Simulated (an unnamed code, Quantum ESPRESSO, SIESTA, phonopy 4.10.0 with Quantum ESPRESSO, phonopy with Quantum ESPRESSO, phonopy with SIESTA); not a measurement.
**SrCl2 (Fm-3m): what a setting does to phonons from forces**

Aim: how the phonons of SrCl2 (Fm-3m) from displaced cells move with one setting, and at what cost.

Method: DFT LDA, plane waves, GBRV ultrasoft pseudopotentials (first level), in Quantum ESPRESSO 7.5.

## (1) The starting structure

The structure is cubic, space group Fm-3m (No. 225). The conventional cell has a = 6.977 Å, b = 6.977 Å, c = 6.977 Å, α = 90.00°, β = 90.00°, γ = 90.00°. Nearest to Sr lie 8 Cl at 3.02 Å. Cl has 4 Sr at 3.02 Å nearest. Farther neighbours and most contacts between anions are not listed.

## (2) A probe with smearing

A cheap run with smearing and empty bands tells whether the crystal has a gap, which sets the smearing width and the k meshes later on.

This step: DFT LDA, scalar-relativistic, plane waves, PAW; PAW set soft_1 (unnamed code).

The input, input.yaml:

```yaml
crystal:
  lattice:
    - [-3.48835, 0.0, 3.48835]
    - [0.0, 3.48835, 3.48835]
    - [-3.48835, 3.48835, 0.0]
  atoms:
    - { symbol: Sr, position: [0.0, 0.0, 0.0] }
    - { symbol: Cl, position: [0.75, 0.75, 0.75] }
    - { symbol: Cl, position: [0.25, 0.25, 0.25] }
kpoints:
  mp_grid: { grid: [4, 4, 4] }
hamiltonian:
  xc: lda
  pseudopotentials: { kind: paw, paw: { folder: soft_1 }, xc_functional: pbe }
scf:
  occupations: { method: gaussian, width: 0.1 }
output:
  forces: true
  stress: true
  eigenvalues: true
```

The run is started by

```console
dft run input.yaml --threads 2 --pin off --max-ram 5120MiB --backend cpu --events-out ev --progress --plain --runs-dir out
```

Numbers of over 12 decimals in the logs are rounded to 6 here.

Output:

```text
Engine: dft, aarch64-unknown-linux-gnu
Pseudopotentials: kind: paw
Pseudopotential: Sr, paw, valence charge 10, recommended cutoff 420 eV (normal), soft_1/Sr.paw
Pseudopotential: Cl, paw, valence charge 7, recommended cutoff 420 eV (normal), soft_1/Cl.paw
Functional definition: SPW92
  exchange = slater_x
  correlation = pw_c
Crystal: 3 atoms, lattice volume = 84.897 Å³
Basis set: ecut = 420 eV, 1639 PW (Γ)
Bands: 16, of which v1, the nominal top of the filled ones, is band 12 counted from 1 (11 counted from 0)
Symmetry: 48 space group operations
Space group: Fm-3m (ITA 225), of the structure as read, at distance tolerance 4.4e-5 Å
k-points: 8 of 64
Non-local potential: Sr, projectors of the file, l = 0: 3, l = 1: 2, l = 2: 2
Non-local potential: Cl, projectors of the file, l = 0: 2, l = 1: 2, l = 2: 1
PAW form: soft (Blöchl's): semilocal exchange-correlation on the pseudo side does not see the compensation charge
[...]
E_ewald      = -1278.767635
  E_core_change = 0.675119  (= ΣΔE_core)
  E_smearing   = -0.000000  (= −TS)
  E_closure    = -0.000000  (closes the sum)
  Σ components = -5540.052338   (vs F -5540.052338, Δ=0.00e0)
--- Forces (eV/Å), atoms counted from 1 ---
  atom   1  Sr     0.00000000     0.00000000    -0.00000000
  atom   2  Cl     0.00000000     0.00000000    -0.00000000
  atom   3  Cl     0.00000000    -0.00000000     0.00000000
  max |Σ_I F_I| component: 1.45e-18 eV/Å
--- Stress (GPa, compression-positive) ---
       -2.843005      -0.000000       0.000000
       -0.000000      -2.843005      -0.000000
        0.000000      -0.000000      -2.843005
  P = ⅓ Tr σ = -2.8430 GPa (-28.430 kbar)
--- Band table (eV; the first three rows and the last of 8) ---
  k-point 0: bands = [... 8 lower, 0.6784, 2.5164, 2.5164, 2.5164, 7.7436, 8.6941, 8.6941, 11.4957]
  k-point 1: bands = [... 8 lower, 1.0521, 1.8913, 2.1996, 2.1996, 8.9003, 9.0899, 9.0899, 10.3496]
  k-point 2: bands = [... 8 lower, 1.2991, 1.4910, 1.7873, 1.7873, 9.3257, 9.3257, 10.1853, 10.2839]
  k-point 7: bands = [... 8 lower, 1.6154, 1.6154, 2.5381, 2.7572, 8.7747, 9.5966, 9.8615, 9.8615]
[key lines of the parts left out:]
SCF converged after 7 iterations
Free energy (F): -5540.052338 eV
Fermi energy:    5.303783 eV
```

Elapsed: 0.68 s, on 2 threads of Arm Neoverse V1, shared host; peak memory 0.27 GiB; 1.2 s of CPU time.

Numbers from this step:

| Property | Result |
| --- | --- |
| pressure | -2.843 GPa |
| gap on the k-mesh | 4.882 eV |
| volume per atom | 28.30 Å³ |

A gap of 4.9 eV opens on this mesh, so the crystal is taken as an insulator; the start stands at -2.8 GPa.

## (3) Relaxing the cell, Quantum ESPRESSO LDA

A level has its own equilibrium cell, which is sought here; levels that aren't relaxed below take the first one's cell. Plane waves with GBRV ultrasoft potentials: the basis doesn't move with the atoms and converges with the cutoff.

This step: DFT LDA, plane waves, GBRV ultrasoft pseudopotentials (Quantum ESPRESSO 7.5).

The input, relax.py:

```python
import os
import numpy as np
from ase.io import read, write
from ase.calculators.espresso import Espresso, EspressoProfile
from ase.constraints import FixSymmetry
from ase.optimize import BFGS
from ase.filters import FrechetCellFilter

def calculator(label):
    return Espresso(profile=EspressoProfile(command='mpirun -n 2 pw.x -nk 2', pseudo_dir=os.path.abspath('pseudo')), directory=label,
                    pseudopotentials={'Sr': 'Sr.upf', 'Cl': 'Cl.upf'}, kpts=(6, 6, 6),
                    input_data=dict(ecutwfc=54.0, ecutrho=324.0, occupations='smearing', smearing='gaussian', degauss=0.002, conv_thr=1e-10,
                                    mixing_beta=0.7, electron_maxstep=200, tprnfor=True, tstress=True))

atoms = read('POSCAR')
atoms.set_constraint(FixSymmetry(atoms, symprec=1e-3))
atoms.calc = calculator('relax')
opt = BFGS(FrechetCellFilter(atoms), trajectory='relax.traj')
if not opt.run(fmax=0.002, steps=80):
    raise RuntimeError('relaxation not converged')
print('cell', atoms.cell.cellpar().round(4), 'volume per atom', round(atoms.get_volume() / len(atoms), 4))
```

The input, POSCAR:

```
Sr Cl
 1.0000000000000000
    -3.4883500000000001    0.0000000000000000    3.4883500000000001
     0.0000000000000000    3.4883500000000001    3.4883500000000001
    -3.4883500000000001    3.4883500000000001    0.0000000000000000
 Sr  Cl 
   1   2
Direct
 -0.0000000000000000  0.0000000000000000 -0.0000000000000000
  0.7500000000000000  0.7500000000000000  0.7500000000000000
  0.2500000000000000  0.2500000000000000  0.2500000000000000
```

The run is started by

```console
python relax.py
```

Output:

```text
[clock times left out]
Step          Energy          fmax
BFGS:    0    -1868.639794        0.506821
BFGS:    1    -1868.650271        0.463698
BFGS:    2    -1868.698907        0.055864
BFGS:    3    -1868.699643        0.005126
BFGS:    4    -1868.699643        0.000072
cell [ 4.8076  4.8076  4.8076 60.     60.     60.    ] volume per atom 26.1904
```

The steps of the relaxation:

```
step  energy less that of the first step (eV)  volume (Å³)
   1                                   0.0000        84.90
   2                                  -0.0105        84.28
   3                                  -0.0591        77.97
   4                                  -0.0598        78.63
   5                                  -0.0598        78.57
```

```
conventional cell, symmetrised  before  after  change
                         a (Å)   6.977  6.799  -2.5 %
                         b (Å)   6.977  6.799  -2.5 %
                         c (Å)   6.977  6.799  -2.5 %
              volume (Å³/atom)   28.30  26.19  -7.5 %
```

The relaxed structure:

```
Sr Cl
1.0
    -3.39947    0.00000    3.39947
     0.00000    3.39947    3.39947
    -3.39947    3.39947    0.00000
Sr Cl
1 2
Cartesian
  0.0000 0.0000 0.0000
  -5.0992 5.0992 5.0992
  -1.6997 1.6997 1.6997
```

Numbers from this step:

```yaml
volume_per_atom: 26.19 Å³
```

The cutoff is raised for this step, since the stress converges more slowly than the forces and a low one would shrink the cell.

## (4) Forces on displaced atoms, Quantum ESPRESSO LDA (own cell)

At the zone centre all cells move alike, so single atoms of the unit cell are moved, by 0.02 Å along the few directions that symmetry leaves unlike. A plane-wave run of another program serves as the yardstick of the series.

The input, forces.py:

```python
import os
import numpy as np
from ase.io import read, write
from ase.calculators.espresso import Espresso, EspressoProfile
from glob import glob

def calculator(label):
    return Espresso(profile=EspressoProfile(command='mpirun -n 2 pw.x -nk 2', pseudo_dir=os.path.abspath('pseudo')), directory=label,
                    pseudopotentials={'Sr': 'Sr.upf', 'Cl': 'Cl.upf'}, kpts=(6, 6, 6),
                    input_data=dict(ecutwfc=40.0, ecutrho=240.0, occupations='smearing', smearing='gaussian', degauss=0.002, conv_thr=1e-10,
                                    mixing_beta=0.7, electron_maxstep=200, tprnfor=True, tstress=False))

forces = []
for name in sorted(glob('POSCAR-*')):
    atoms = read(name, format='vasp')
    atoms.calc = calculator(name.replace('POSCAR', 'disp'))
    forces.append(atoms.get_forces())
    print(name, 'energy', round(atoms.get_potential_energy(), 6), 'eV  largest force', round(float(abs(forces[-1]).max()), 5), 'eV/A', flush=True)
np.save('forces.npy', np.array(forces))
```

The input, POSCAR:

```
Sr Cl
 1.0000000000000000
    -3.3994714000000008    0.0000000000000000    3.3994714000000013
     0.0000000000000000    3.3994713999999995    3.3994714000000017
    -3.3994714000000008    3.3994713999999995    0.0000000000000000
 Sr  Cl 
   1   2
Direct
  0.0000000000000000  0.0000000000000000  0.0000000000000000
  0.7500000000000001  0.7499999999999998  0.7500000000000000
  0.2500000000000000  0.2500000000000000  0.2500000000000000
```

The input, displace.py:

```python
import phonopy
from phonopy.interface.calculator import read_crystal_structure, write_supercells_with_displacements

cell, info = read_crystal_structure('POSCAR', interface_mode='vasp')
ph = phonopy.Phonopy(cell, supercell_matrix=[1, 1, 1], primitive_matrix='P')
ph.generate_displacements(distance=0.02)
write_supercells_with_displacements('vasp', ph.supercell, ph.supercells_with_displacements)
ph.save('phonopy_disp.yaml')
print(len(ph.supercells_with_displacements), 'displaced supercells of', len(ph.supercell), 'atoms')
```

The run is started by

```console
python displace.py
python forces.py
```

Output:

```text
POSCAR-001 energy -1868.696057 eV  largest force 0.04937 eV/A
POSCAR-002 energy -1868.696088 eV  largest force 0.04622 eV/A
```

The largest force components lie between 0.046 and 0.049 eV/Å. The forces are taken at 40 Ry, well under the cutoff of the relaxation, so they carry a larger basis error.

## (5) From forces to phonons, Quantum ESPRESSO LDA (own cell)

Forces over shifts give the constants, symmetry fills in the rest, and the drift of the forces is removed so that the acoustic modes vanish at Γ.

The input, phonons.py:

```python
import numpy as np
import phonopy

ph = phonopy.load('phonopy_disp.yaml', produce_fc=False, is_nac=False)
f = np.load('forces.npy')
ph.forces = f - f.mean(axis=1, keepdims=True)
ph.produce_force_constants()
ph.symmetrize_force_constants()
ph.run_qpoints([[0, 0, 0]])
print('THz', np.round(ph.qpoints.frequencies[0], 3))
ph.set_irreps([0, 0, 0], degeneracy_tolerance=0.05)
ph.show_irreps()
```

The run is started by

```console
python phonons.py
```

Output:

```text
THz [-0.     0.     0.     4.666  4.666  4.666  5.747  5.747  5.747]

-------------------------------
  Irreducible representations
-------------------------------
q-point: [0. 0. 0.]
Point group: m-3m
Point group at q-point: m-3m

Original rotation matrices:

     1         2         3         4         5         6
 --------  --------  --------  --------  --------  --------
  1  0  0  -1  0  0   1  1  1  -1 -1 -1   0  1  0   0 -1  0
  0  1  0   0 -1  0   0  0 -1   0  0  1   1  0  0  -1  0  0
  0  0  1   0  0 -1  -1  0  0   1  0  0  -1 -1 -1   1  1  1

     7         8         9        10        11        12
 --------  --------  --------  --------  --------  --------
  0  0 -1   0  0  1   0  0  1   0  0 -1  -1  0  0   1  0  0
  1  1  1  -1 -1 -1  -1 -1 -1   1  1  1   0 -1  0   0  1  0
  0 -1  0   0  1  0   1  0  0  -1  0  0   1  1  1  -1 -1 -1

    13        14        15        16        17        18
 --------  --------  --------  --------  --------  --------
 -1 -1 -1   1  1  1   0 -1  0   0  1  0   0  0  1   0  0 -1
  0  0  1   0  0 -1  -1  0  0   1  0  0   0  1  0   0 -1  0
  0  1  0   0 -1  0   0  0 -1   0  0  1  -1 -1 -1   1  1  1

    19        20        21        22        23        24
 --------  --------  --------  --------  --------  --------
 -1  0  0   1  0  0  -1 -1 -1   1  1  1   0 -1  0   0  1  0
  0  0 -1   0  0  1   1  0  0  -1  0  0   1  1  1  -1 -1 -1
  0 -1  0   0  1  0   0  0  1   0  0 -1  -1  0  0   1  0  0

    25        26        27        28        29        30
 --------  --------  --------  --------  --------  --------
  1  0  0  -1  0  0   1  1  1  -1 -1 -1   0  1  0   0 -1  0
 -1 -1 -1   1  1  1   0 -1  0   0  1  0   0  0  1   0  0 -1
  0  1  0   0 -1  0   0  0 -1   0  0  1   1  0  0  -1  0  0

    31        32        33        34        35        36
 --------  --------  --------  --------  --------  --------
  0  0 -1   0  0  1  -1 -1 -1   1  1  1   0 -1  0   0  1  0
[...]
37        38        39        40        41        42
 --------  --------  --------  --------  --------  --------
[...]
43        44        45        46        47        48
 --------  --------  --------  --------  --------  --------
[...]
Transformation matrix:

-0.500  0.000 -0.500
 0.000  0.500  0.500
 0.500  0.500  0.000

Rotation matrices after transformation matrix:

     E         i        C4        S4       C4^2       sgh
 --------  --------  --------  --------  --------  --------
[...]
C4        S4       C4^2       sgh       C2        sgd
 --------  --------  --------  --------  --------  --------
[...]
C4^2       sgh       C2        sgd       C3        S6
 --------  --------  --------  --------  --------  --------
[...]
C2        sgd       C3        S6        C4        S4
 --------  --------  --------  --------  --------  --------
[...]
C3        S6        C2        sgd       C3        S6
 --------  --------  --------  --------  --------  --------
[...]
C4        S4        C3        S6        C4        S4
 --------  --------  --------  --------  --------  --------
[...]
0  1  0   0 -1  0   0  0  1   0  0 -1   0  0  1   0  0 -1
  1  0  0  -1  0  0   1  0  0  -1  0  0   0 -1  0   0  1  0

    C3        S6        C2        sgd       C3        S6
 --------  --------  --------  --------  --------  --------
  0 -1  0   0  1  0  -1  0  0   1  0  0   0 -1  0   0  1  0
  0  0  1   0  0 -1   0  0  1   0  0 -1   0  0 -1   0  0  1
 -1  0  0   1  0  0   0  1  0   0 -1  0   1  0  0  -1  0  0

    C2        sgd       C3        S6        C4        S4
 --------  --------  --------  --------  --------  --------
 -1  0  0   1  0  0   0  1  0   0 -1  0   1  0  0  -1  0  0
  0  0 -1   0  0  1   0  0 -1   0  0  1   0  0 -1   0  0  1
  0 -1  0   0  1  0  -1  0  0   1  0  0   0  1  0   0 -1  0

Character table:

  1 (  -0.000): T1u
    ( 3,   0.0) ( 3, 180.0) ( 1,   0.0) ( 1, 180.0) ( 1, 180.0) ( 1,   0.0)
    ( 1,   0.0) ( 1, 180.0) ( 1, 180.0) ( 1,   0.0) ( 1, 180.0) ( 1,   0.0)
    ( 1, 180.0) ( 1,   0.0) ( 1, 180.0) ( 1,   0.0) ( 0,   0.0) ( 0,   0.0)
    ( 1, 180.0) ( 1,   0.0) ( 0,   0.0) ( 0,   0.0) ( 1,   0.0) ( 1, 180.0)
    ( 0,   0.0) ( 0,   0.0) ( 1, 180.0) ( 1,   0.0) ( 0,   0.0) ( 0,   0.0)
    ( 1,   0.0) ( 1, 180.0) ( 0,   0.0) ( 0,   0.0) ( 1,   0.0) ( 1, 180.0)
    ( 0,   0.0) ( 0,   0.0) ( 1, 180.0) ( 1,   0.0) ( 0,   0.0) ( 0,   0.0)
    ( 1, 180.0) ( 1,   0.0) ( 0,   0.0) ( 0,   0.0) ( 1,   0.0) ( 1, 180.0)

  4 (   4.666): T1u
    ( 3,   0.0) ( 3, 180.0) ( 1,   0.0) ( 1, 180.0) ( 1, 180.0) ( 1,   0.0)
    ( 1,   0.0) ( 1, 180.0) ( 1, 180.0) ( 1,   0.0) ( 1, 180.0) ( 1,   0.0)
    ( 1, 180.0) ( 1,   0.0) ( 1, 180.0) ( 1,   0.0) ( 0,   0.0) ( 0,   0.0)
    ( 1, 180.0) ( 1,   0.0) ( 0,   0.0) ( 0,   0.0) ( 1,   0.0) ( 1, 180.0)
    ( 0,   0.0) ( 0,   0.0) ( 1, 180.0) ( 1,   0.0) ( 0,   0.0) ( 0,   0.0)
    ( 1,   0.0) ( 1, 180.0) ( 0,   0.0) ( 0,   0.0) ( 1,   0.0) ( 1, 180.0)
    ( 0,   0.0) ( 0,   0.0) ( 1, 180.0) ( 1,   0.0) ( 0,   0.0) ( 0,   0.0)
    ( 1, 180.0) ( 1,   0.0) ( 0,   0.0) ( 0,   0.0) ( 1,   0.0) ( 1, 180.0)

  7 (   5.747): T2g
    ( 3,   0.0) ( 3,   0.0) ( 1, 180.0) ( 1, 180.0) ( 1, 180.0) ( 1, 180.0)
    ( 1, 180.0) ( 1, 180.0) ( 1, 180.0) ( 1, 180.0) ( 1,   0.0) ( 1,   0.0)
    ( 1, 180.0) ( 1, 180.0) ( 1,   0.0) ( 1,   0.0) ( 0,   0.0) ( 0,   0.0)
    ( 1,   0.0) ( 1,   0.0) ( 0,   0.0) ( 0,   0.0) ( 1, 180.0) ( 1, 180.0)
    ( 0,   0.0) ( 0,   0.0) ( 1,   0.0) ( 1,   0.0) ( 0,   0.0) ( 0,   0.0)
    ( 1, 180.0) ( 1, 180.0) ( 0,   0.0) ( 0,   0.0) ( 1, 180.0) ( 1, 180.0)
    ( 0,   0.0) ( 0,   0.0) ( 1,   0.0) ( 1,   0.0) ( 0,   0.0) ( 0,   0.0)
    ( 1,   0.0) ( 1,   0.0) ( 0,   0.0) ( 0,   0.0) ( 1, 180.0) ( 1, 180.0)
```

Worked out from the results:

```yaml
highest_optical_zone_centre_mode_no_lo_to_term: 191.7 cm⁻¹
lowest_optical_zone_centre_mode: 155.6 cm⁻¹
```

No LO-TO term; unit eigenvectors of the mass-weighted matrix. The modes at Γ (shares of kinetic energy by element, %):

```
mode  frequency (cm⁻¹)  symmetry  Sr %  Cl %
   1               0.0       T1u    55    45
   2               0.0       T1u    55    45
   3               0.0       T1u    55    45
   4             155.6       T1u    45    55
   5             155.6       T1u    45    55
   6             155.6       T1u    45    55
   7             191.7       T2g     0   100
   8             191.7       T2g     0   100
   9             191.7       T2g     0   100
```

Displacements in mode 5 (155.6 cm⁻¹), the largest set to 1:
```
Sr1  0.00  0.00  0.81
Cl2  0.00  0.00 -1.00
Cl3  0.00  0.00 -1.00
```

Displacements in mode 9 (191.7 cm⁻¹), the largest set to 1:
```
Sr1  0.00  0.00  0.00
Cl2 -1.00  0.00  0.02
Cl3  1.00  0.00 -0.02
```

The lowest optical mode at Γ lies at 156 cm⁻¹.

## (6) Forces on displaced atoms, energy shift 0.001 Ry

The energy shift sets how far the orbitals reach: a small one means longer, softer and dearer orbitals. Strictly confined atomic orbitals (SZ) keep the basis small; forces then carry an error of the basis and a ripple from the real-space grid.

This step: DFT LDA, numerical atomic orbitals (SZ), PseudoDojo norm-conserving pseudopotentials converted to PSML (SIESTA 5.4.2).

The input, forces.py:

```python
import os
import numpy as np
from ase.io import read, write
from ase.units import Rydberg
from ase.calculators.siesta import Siesta
from ase.calculators.siesta.parameters import Species
from glob import glob

def calculator(label):
    return Siesta(label='siesta', directory=label, command='mpirun -n 2 siesta < PREFIX.fdf > PREFIX.out', xc='PW92', basis_set='SZ',
                  energy_shift=0.001 * Rydberg, mesh_cutoff=800 * Rydberg, spin='non-polarized', pseudo_path=os.path.abspath('pseudo'), symlink_pseudos=True,
                  species=[Species(symbol=e, basis_set='SZ', pseudopotential=e + '.psml') for e in ['Sr', 'Cl']],
                  fdf_arguments={'kgrid.MonkhorstPack': ['6 0 0 0.0', '0 6 0 0.0', '0 0 6 0.0'], 'SCF.DM.Tolerance': 1e-6, 'MaxSCFIterations': 200, 'SCF.MustConverge': True,
                                 'ElectronicTemperature': '0.01 eV', 'SCF.Mixer.Weight': 0.2, 'SCF.Mixer.History': 8, 'Diag.ParallelOverK': True,
                                 'Grid.CellSampling': ['0.5 0.5 0.0', '0.5 0.0 0.5', '0.0 0.5 0.5']})

forces = []
for name in sorted(glob('POSCAR-*')):
    atoms = read(name, format='vasp')
    atoms.calc = calculator(name.replace('POSCAR', 'disp'))
    forces.append(atoms.get_forces())
    print(name, 'energy', round(atoms.get_potential_energy(), 6), 'eV  largest force', round(float(abs(forces[-1]).max()), 5), 'eV/A', flush=True)
np.save('forces.npy', np.array(forces))
```

POSCAR is that of step 4.

displace.py is that of step 4.

The run is started by

```console
python displace.py
python forces.py
```

Output:

```text
POSCAR-001 energy -1828.822641 eV  largest force 0.09355 eV/A
POSCAR-002 energy -1828.822832 eV  largest force 0.07995 eV/A
```

The largest force components lie between 0.080 and 0.094 eV/Å.

[end of part 1 of 3]

[Host names and launcher messages were left out of these logs when they were recorded.]

[Logs are printed without paths, hosts, clocks, repeated set-up lines and the standing remarks that a program may print on its own settings, such as how far it seeks lower states.]

[Hosts, paths, dates, database ids (printed as entryN), source tags and the programs' standing remarks are cut or masked in the printed files.]
